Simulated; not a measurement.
**The antisite C_Si in SiC (F-43m) at charge 0**

Aim: the structure, spin and electronic states of C_Si in SiC (F-43m) with charge 0. The model is a cell of 54 host atoms with 1 Si taken out and 1 C put in.

Method: plane-wave PAW DFT, r2SCAN; relaxation and single points of a defect supercell.

### Step 1. The starting structure

The cell holds 54 atoms: 26 Si and 28 C. Its edges and angles: a = 9.242 Å, b = 9.242 Å, c = 9.242 Å, α = 60.0°, β = 60.0°, γ = 60.0°. It derives from SiC (space group F-43m). Nearest the centre at fractional (0.333, 0.667, 0.667): C35 at 0.00 Å, C30 at 1.89 Å, C34 at 1.89 Å, C36 at 1.89 Å, C18 at 1.89 Å, Si25 at 3.08 Å, Si23 at 3.08 Å, Si13 at 3.08 Å.

Screening for the image-charge correction: ε∞ = 7.06, ε0 = 10.43, computed on the host (DFPT, PBEsol, on the r2SCAN cell), and a cell off the functional's own equilibrium shifts the ionic part.

The cell's shortest repeat is 9.2 Å.

### Step 2. Relaxation, r2SCAN

Random displacements of about 0.05 Å break the site symmetry at the start, so that the relaxation can reach a distorted minimum if there is one. Forces are taken on a 2×2×2 shifted mesh.

Input file q0.relax/input.yaml:

```yaml
crystal:
  lattice:
    - [0.0, 6.53488873, 6.53488873]
    - [6.53488873, 0.0, 6.53488873]
    - [6.53488873, 6.53488873, 0.0]
  atoms:
    - { symbol: Si, position: [0.0, 0.0, 0.0] }
    - { symbol: C, position: [0.08333333, 0.08333333, 0.08333333] }
    - { symbol: Si, position: [0.0, 0.0, 0.33333333] }
    - { symbol: C, position: [0.08333333, 0.08333333, 0.41666667] }
    - { symbol: Si, position: [0.0, 0.0, 0.66666667] }
    - { symbol: C, position: [0.08333333, 0.08333333, 0.75] }
    - { symbol: Si, position: [0.0, 0.33333333, 0.0] }
    - { symbol: C, position: [0.08333333, 0.41666667, 0.08333333] }
    - { symbol: Si, position: [0.0, 0.33333333, 0.33333333] }
    - { symbol: C, position: [0.08333333, 0.41666667, 0.41666667] }
    - { symbol: Si, position: [0.0, 0.33333333, 0.66666667] }
    - { symbol: C, position: [0.08333333, 0.41666667, 0.75] }
    - { symbol: Si, position: [0.0, 0.66666667, 0.0] }
    - { symbol: C, position: [0.08333333, 0.75, 0.08333333] }
    - { symbol: Si, position: [0.0, 0.66666667, 0.33333333] }
    - { symbol: C, position: [0.08333333, 0.75, 0.41666667] }
    - { symbol: Si, position: [0.0, 0.66666667, 0.66666667] }
    - { symbol: C, position: [0.08333333, 0.75, 0.75] }
    - { symbol: Si, position: [0.33333333, 0.0, 0.0] }
    - { symbol: C, position: [0.41666667, 0.08333333, 0.08333333] }
    - { symbol: Si, position: [0.33333333, 0.0, 0.33333333] }
    - { symbol: C, position: [0.41666667, 0.08333333, 0.41666667] }
    - { symbol: Si, position: [0.33333333, 0.0, 0.66666667] }
    - { symbol: C, position: [0.41666667, 0.08333333, 0.75] }
    - { symbol: Si, position: [0.33333333, 0.33333333, 0.0] }
    - { symbol: C, position: [0.41666667, 0.41666667, 0.08333333] }
    - { symbol: Si, position: [0.33333333, 0.33333333, 0.33333333] }
    - { symbol: C, position: [0.41666667, 0.41666667, 0.41666667] }
    - { symbol: Si, position: [0.33333333, 0.33333333, 0.66666667] }
    - { symbol: C, position: [0.41666667, 0.41666667, 0.75] }
    - { symbol: Si, position: [0.33333333, 0.66666667, 0.0] }
    - { symbol: C, position: [0.41666667, 0.75, 0.08333333] }
    - { symbol: Si, position: [0.33333333, 0.66666667, 0.33333333] }
    - { symbol: C, position: [0.41666667, 0.75, 0.41666667] }
    - { symbol: C, position: [0.33333333, 0.66666667, 0.66666667] }
    - { symbol: C, position: [0.41666667, 0.75, 0.75] }
    - { symbol: Si, position: [0.66666667, 0.0, 0.0] }
    - { symbol: C, position: [0.75, 0.08333333, 0.08333333] }
    - { symbol: Si, position: [0.66666667, 0.0, 0.33333333] }
    - { symbol: C, position: [0.75, 0.08333333, 0.41666667] }
    - { symbol: Si, position: [0.66666667, 0.0, 0.66666667] }
    - { symbol: C, position: [0.75, 0.08333333, 0.75] }
    - { symbol: Si, position: [0.66666667, 0.33333333, 0.0] }
    - { symbol: C, position: [0.75, 0.41666667, 0.08333333] }
    - { symbol: Si, position: [0.66666667, 0.33333333, 0.33333333] }
    - { symbol: C, position: [0.75, 0.41666667, 0.41666667] }
    - { symbol: Si, position: [0.66666667, 0.33333333, 0.66666667] }
    - { symbol: C, position: [0.75, 0.41666667, 0.75] }
    - { symbol: Si, position: [0.66666667, 0.66666667, 0.0] }
    - { symbol: C, position: [0.75, 0.75, 0.08333333] }
    - { symbol: Si, position: [0.66666667, 0.66666667, 0.33333333] }
    - { symbol: C, position: [0.75, 0.75, 0.41666667] }
    - { symbol: Si, position: [0.66666667, 0.66666667, 0.66666667] }
    - { symbol: C, position: [0.75, 0.75, 0.75] }
  host:
    repeats: [3, 3, 3]
    atoms:
      - { symbol: Si, position: [0.0, 0.0, 0.0] }
      - { symbol: C, position: [0.25, 0.25, 0.25] }
basis:
  ecutwfc: 500
  xc_grid: 2
hamiltonian:
  xc: r2scan
  pseudopotentials: { kind: paw, paw: { folder: soft_1 } }
kpoints:
  mp_grid: { grid: [2, 2, 2], shift: [0.5, 0.5, 0.5] }
scf:
  occupations: { method: fixed }
  max_iter: 80
output:
  forces: true
  charged_corrections:
    epsilon: 7.06
    static_epsilon: 10.43
    defect_position: [0.333333, 0.666667, 0.666667]
relax:
  f_tol: 0.02
  max_steps: 80
  random_displacement: { amplitude: 0.05, seed: 1926 }
checkpoint:
  write: "../q0.relax.run"
  compress: false
  write_wavefunctions: true
  write_every: 100000
```

On the command line:

```bash
dft run input.yaml --threads 4 --pin off --max-ram 7536MiB --backend cpu --events-out ev --progress --plain --runs-dir out
```

Numbers of over 12 decimals in the logs are rounded to 6 here.

What it wrote:

```text
[... repeated set-up lines and file paths are left out, and long positions are rounded to six places ...]
Engine: dft, x86_64-unknown-linux-gnu
Pseudopotentials: kind: paw
Pseudopotential: Si, paw, valence charge 4, recommended cutoff 500 eV (meta_gga), soft_1/Si.paw
Pseudopotential: C, paw, valence charge 4, recommended cutoff 500 eV (meta_gga), soft_1/C.paw
Functional definition: r2SCAN
  parameter k0 = 0.174
  parameter k1 = 0.065
  parameter a1 = 4.9479
  exchange = r2scan_x(k0 = k0, k1 = k1, a1 = a1)
  correlation = r2scan_c
Crystal: 54 atoms, lattice volume = 558.142 Å³
Basis set: ecut = 500 eV, 14163 PW (Γ), exchange–correlation on 144×144×144 points (8 copies of the dense FFT grid, shifted against one another)
Bands: 162, of which v1, the nominal top of the filled ones, is band 108 counted from 1 (107 counted from 0)
Symmetry: 1 space group operations
k-points: 4 of 8 (time reversal used)
Non-local potential: Si, projectors of the file, l = 0: 2, l = 1: 2, l = 2: 1
Non-local potential: C, projectors of the file, l = 0: 2, l = 1: 2, l = 2: 1
PAW form: soft (Blöchl's): semilocal exchange-correlation on the pseudo side does not see the compensation charge
PAW frozen core: Si, regenerated for the run's functional (the file was generated under x = pbe(κ = 0.804, μ = 0.219515), c = pbe(β = 0.066725))
PAW frozen core: C, regenerated for the run's functional (the file was generated under x = pbe(κ = 0.804, μ = 0.219515), c = pbe(β = 0.066725))
PAW one-centre angular grid: Si, 302 points (default); XC on 160 Gauss nodes
PAW one-centre angular grid: C, 302 points (default); XC on 219 of its mesh's 2255 points in the sphere
Initial density: superposition of atomic densities (chi_scale 0.1, normalization cell, long waves kept (reshape's long-wave potential 0.16 eV rms))
Initial wavefunctions: pseudopotential atomic-orbital guess
Functional: x = r2scan, c = r2scan; τ floored in thin density (d = 2e-4 eV/Å³)
SCF iter   1: F=—  HF=-23701.114979 eV  |F-HF|=—  |Δ(HF+E_count)|=         —  Δρ=1.34e-1  dr2=1.24e2  dr2_τ=1.37e1  ethr=3.10e-3  ⟨swp⟩=5.0  Hψ=2269  notcnv=0  defer=200
preconditioner: auto → Resta (q_TF=auto, 2.329 Å⁻¹)  ε∞=3.9  [insulator: Δε(μ)=3.285 eV  Ē_g=13.500 eV  n_scr=112 (ndim 8)  ℏωp=23.1 eV  f_vac=0.000  ε∞_Penn≈3.9]
SCF iter   2: F=—  HF=-23670.678890 eV  |F-HF|=—  |Δ(HF+E_count)|=    3.04e1  Δρ=5.02e-2  dr2=1.28e1  dr2_τ=1.53e0  ethr=3.10e-3  ⟨swp⟩=3.2  Hψ=1409  notcnv=0  defer=200
SCF iter   3: F=—  HF=-23671.315427 eV  |F-HF|=—  |Δ(HF+E_count)|=   6.37e-1  Δρ=2.01e-2  dr2=1.63e0  dr2_τ=1.02e-1  ethr=3.10e-3  ⟨swp⟩=2.0  Hψ=1029  notcnv=0  defer=200
SCF iter   4: F=—  HF=-23671.588911 eV  |F-HF|=—  |Δ(HF+E_count)|=   2.73e-1  Δρ=6.66e-3  dr2=3.03e-1  dr2_τ=4.09e-2  ethr=7.53e-4  ⟨swp⟩=3.0  Hψ=796  notcnv=0  defer=207
SCF iter   5: F=—  HF=-23671.559710 eV  |F-HF|=—  |Δ(HF+E_count)|=   2.92e-2  Δρ=1.12e-3  dr2=4.55e-3  dr2_τ=3.54e-4  ethr=1.40e-4  ⟨swp⟩=3.0  Hψ=836  notcnv=0  defer=208
SCF iter   6: F=—  HF=-23671.561408 eV  |F-HF|=—  |Δ(HF+E_count)|=   1.70e-3  Δρ=2.36e-4  dr2=3.09e-4  dr2_τ=2.18e-5  ethr=2.11e-6  ⟨swp⟩=2.0  Hψ=1088  notcnv=0  defer=208
SCF iter   7: F=—  HF=-23671.561473 eV  |F-HF|=—  |Δ(HF+E_count)|=   6.53e-5  Δρ=6.05e-5  dr2=1.72e-5  dr2_τ=1.80e-6  ethr=1.43e-7  ⟨swp⟩=2.0  Hψ=825  notcnv=0  defer=208
SCF iter   8: F=-23671.561475 eV  HF=-23671.561476 eV  |F-HF|=7.84e-7  |Δ(HF+E_count)|=   2.91e-6  Δρ=1.74e-5  dr2=1.81e-6  dr2_τ=2.48e-7  ethr=4.63e-9  ⟨swp⟩=4.0  Hψ=1941  notcnv=0
SCF 1 converged in 8 iterations: F = -23671.561475 eV  dr2 = 1.81e-6
  greatest PAW one-centre occupation: 0.665 electrons in one spin orbital (limit 2), on the C atom at site 23 (counted from 0), in its partial waves of l = 0
relax step   1: F+E_penalty+E_count = -23671.56147544 eV  Δ(F+E_penalty+E_count) = +0.000e0 eV  max|allowed force component| = 2.815e0 eV/Å  Δτ_max = 0.0000 Å  (8 SCF iters, dr2 threshold 1.00e-5 eV, accepted)
[... the SCF cycles and remarks between the steps are left out from here to the last step ...]
relax step   2: F+E_penalty+E_count = -23673.65781804 eV  Δ(F+E_penalty+E_count) = -2.096e0 eV  max|allowed force component| = 1.480e0 eV/Å  Δτ_max = 0.1359 Å  (6 SCF iters, dr2 threshold 1.00e-4 eV, accepted)
relax step   3: F+E_penalty+E_count = -23674.40610699 eV  Δ(F+E_penalty+E_count) = -7.483e-1 eV  max|allowed force component| = 1.162e-1 eV/Å  Δτ_max = 0.0947 Å  (6 SCF iters, dr2 threshold 1.00e-4 eV, accepted)
relax step   4: F+E_penalty+E_count = -23674.41121821 eV  Δ(F+E_penalty+E_count) = -5.111e-3 eV  max|allowed force component| = 5.294e-3 eV/Å  Δτ_max = 0.0117 Å  (5 SCF iters, dr2 threshold 8.44e-7 eV, accepted)
iter 1 solved again at ethr=1.91e-10 eV; its pass at ethr=3.10e-3 eV (dr2=4.13e-7 eV) is discarded
SCF iter   1: F=—  HF=-23674.411218 eV  |F-HF|=—  |Δ(HF+E_count)|=         —  Δρ=8.54e-6  dr2=4.12e-7  dr2_τ=6.66e-8  ethr=1.91e-10  ⟨swp⟩=1.0  Hψ=1528  notcnv=0  defer=199
SCF iter   2: F=-23674.411218 eV  HF=-23674.411218 eV  |F-HF|=3.31e-8  |Δ(HF+E_count)|=   1.08e-8  Δρ=3.78e-6  dr2=6.74e-8  dr2_τ=6.39e-9  ethr=4.63e-11  ⟨swp⟩=3.0  Hψ=2309  notcnv=0
SCF 5 converged in 2 iterations: F = -23674.411218 eV  dr2 = 6.74e-8
relax step   5: F+E_penalty+E_count = -23674.41121837 eV  Δ(F+E_penalty+E_count) = -1.590e-7 eV  max|allowed force component| = 5.240e-3 eV/Å  Δτ_max = 0.0000 Å  (2 SCF iters, accepted)
NSCF: frozen V_eff on 4 k-points
the band table was solved once a step of the walk had ended and its energy, with any forces and stress, was formed, with the checks that follow a solve (3750 applications of the Hamiltonian). They found nothing against the state; [...]
iter 1 solved again at ethr=3.11e-11 eV; its pass at ethr=3.10e-3 eV (dr2=6.72e-8 eV) is discarded
SCF iter   1: F=—  HF=-23674.411218 eV  |F-HF|=—  |Δ(HF+E_count)|=         —  Δρ=3.78e-6  dr2=6.73e-8  dr2_τ=6.41e-9  ethr=3.11e-11  ⟨swp⟩=1.0  Hψ=1812  notcnv=0
SCF iter   2: F=-23674.411218 eV  HF=-23674.411218 eV  |F-HF|=1.55e-8  |Δ(HF+E_count)|=   2.61e-8  Δρ=2.41e-6  dr2=2.71e-8  dr2_τ=5.37e-10  ethr=3.11e-11  ⟨swp⟩=3.0  Hψ=1489  notcnv=0
SCF 6 converged in 2 iterations: F = -23674.411218 eV  dr2 = 2.71e-8
NSCF: frozen V_eff on 4 k-points
the band table was solved once a step of the walk had ended and its energy, with any forces and stress, was formed, with the checks that follow a solve (2427 applications of the Hamiltonian). They found nothing against the state; [...]
SCF converged after 2 iterations
Free energy (F): -23674.411218 eV
Harris-Foulkes:  -23674.411218 eV  (|F-HF|=1.55e-8)
Internal energy: -23674.411218 eV  (E = F + TS)
E sigma→0 (E₀):  -23674.411218 eV
Fermi energy:    9.185927 eV
--- Per-component energies (eV) ---
  E_band       = 653.636734
  E_kinetic    = 3625.374201
  E_local      = -2658.967002  (includes V_loc(G=0)·N_el)
  E_nonlocal   = 1185.587091
  E_hartree    = 893.685816
  E_xc         = -2721.386643
  E_vxc        = -3178.073150  (∫ρ·V_xc dr)
  E_paw        = -16318.383925  (= ΣΔE_a)
  E_vpaw       = -256.312744  (= ΣTr[D̂ρ^β])
  E_aug_tail   = 0.000386  (compensation charges beyond the density's cutoff)
  E_vtau       = 148.655805  (kinetic-family band-sum trace: ∫τ·v_τ [+ j·A + Jᵃ·Aᵃ] dr)
  E_ewald      = -7677.640214
  E_core_change = -2.680929  (= ΣΔE_core)
  E_smearing   = -0.000000  (= −TS)
  E_closure    = 0.000000  (closes the sum)
  Σ components = -23674.411218   (vs F -23674.411218, Δ=0.00e0)
--- Forces (eV/Å), atoms counted from 1 ---
  atom   1  Si    -0.00135983    -0.00013887     0.00003876
  atom   2  C      0.00045553    -0.00096604    -0.00056870
  [... 2 atoms left out ...]
  atom   5  Si     0.00245166    -0.00148632    -0.00153127
  [... 7 atoms left out ...]
  atom  13  Si     0.00156998    -0.00317979    -0.00104847
  [... 4 atoms left out ...]
  atom  18  C     -0.00282355     0.00206622     0.00173260
  [... 4 atoms left out ...]
  atom  23  Si     0.00236074     0.00081145     0.00152413
  [... 6 atoms left out ...]
  atom  30  C      0.00223448    -0.00113408     0.00407290
  atom  31  Si     0.00184922     0.00094374     0.00210920
  [... 2 atoms left out ...]
  atom  34  C      0.00166995     0.00437033    -0.00256391
  atom  35  C      0.00194358    -0.00120571    -0.00007591
  atom  36  C     -0.00476520    -0.00165755    -0.00254863
  [... 16 atoms left out ...]
  atom  53  Si     0.00204979     0.00221775     0.00123093
  [... 1 atom left out ...]
  max |Σ_I F_I| component: 1.99e-3 eV/Å
--- Band table (eV) ---
  k-point 0: bands = ["-6.9212", "-5.9471", "-5.4169", "-4.9873", [... 154 left out ...] "17.6898", "17.7388", "18.0706", "18.0706"]
  k-point 1: bands = ["-6.6265", "-6.1803", "-5.8006", "-5.4891", [... 154 left out ...] "17.7279", "17.8258", "17.8395", "17.8994"]
  [... further k-points left out ...]
--- Relaxed structure (5 steps of the walk, 5 accepted, 0 SCFs on fresh bases) ---
  F+E_penalty+E_count = -23674.41121837 eV   max|allowed force component| = 5.240e-3 eV/Å
  atoms:
    - { symbol: Si, position: [-0.000163, -0.000537, 0.000776] }
    - { symbol: C, position: [0.083224, 0.082776, 0.084087] }
    [... 2 atoms left out ...]
    - { symbol: Si, position: [0.004700, -0.003238, 0.666321] }
    [... 7 atoms left out ...]
    - { symbol: Si, position: [0.004695, 0.665000, -0.001901] }
    [... 4 atoms left out ...]
    - { symbol: C, position: [0.107701, 0.741288, 0.742615] }
    [... 4 atoms left out ...]
    - { symbol: Si, position: [0.332131, -0.003244, 0.666327] }
    [... 6 atoms left out ...]
    - { symbol: C, position: [0.408404, 0.440574, 0.742613] }
    - { symbol: Si, position: [0.332125, 0.665009, -0.001917] }
    [... 2 atoms left out ...]
    - { symbol: C, position: [0.408403, 0.741303, 0.441885] }
    - { symbol: C, position: [0.333210, 0.666076, 0.667402] }
    - { symbol: C, position: [0.408378, 0.741278, 0.742597] }
    [... 16 atoms left out ...]
    - { symbol: Si, position: [0.663871, 0.665019, 0.666325] }
    [... 1 atom left out ...]
```

Elapsed: 2.3 min, on 4 threads of Intel Xeon Platinum 8259CL at 2.50GHz (Skylake/Cascade Lake), shared host; peak memory 2.8 GiB.

Step by step:

```tsv
step	energy less that of the first step (eV)	largest force component (eV/Å)
1	0.0000	2.8150
2	-2.0963	1.4799
3	-2.8446	0.1162
4	-2.8497	0.0053
5	-2.8497	0.0052
```

The atoms that moved most (Å, from the sites as typed, ahead of the random displacement, the mean shift of all atoms taken out):

```tsv
atom	dx	dy	dz	length
C18	-0.106	0.107	0.107	0.185
C36	-0.107	-0.107	-0.107	0.185
C30	0.107	-0.106	0.107	0.185
C34	0.107	0.107	-0.106	0.185
Si23	-0.025	-0.014	-0.025	0.038
Si53	-0.014	-0.025	-0.025	0.038
Si31	-0.025	-0.025	-0.014	0.038
Si5	-0.025	0.024	0.014	0.037
```

The largest force component ends at 0.0052 eV/Å, within the tolerance of 0.02 eV/Å. The energy fell by 2.85 eV, counted from the randomly displaced start.

Neighbours of C35 at the end:

```tsv
atom	distance (Å)
C30	1.702
C18	1.702
C34	1.702
C36	1.702
Si29	3.046
Si47	3.046
Si53	3.046
Si17	3.046
Si51	3.046
Si25	3.046
Si5	3.046
Si23	3.046
Si33	3.046
Si31	3.046
Si13	3.046
Si21	3.046
```

Among the atoms that came to bonding distance: C18–C35 1.70 Å (from 1.89); C30–C35 1.70 Å (from 1.89); C34–C35 1.70 Å (from 1.89).

(Part 1 of 2 ends here.)

[Logs are printed without paths, hosts, clocks, repeated set-up lines and the standing remarks that a program may print on its own settings, such as how far it seeks lower states.]

[Hosts, paths, dates, database ids (printed as entryN), source tags and the programs' standing remarks are cut or masked in the printed files.]

[A defect's name tells the site on which it was built; relaxed atoms can leave that site.]

[For some hosts the program warned that the k-mesh of the response run may be too coarse for force constants and the static dielectric constant; such warnings are not shown here.]
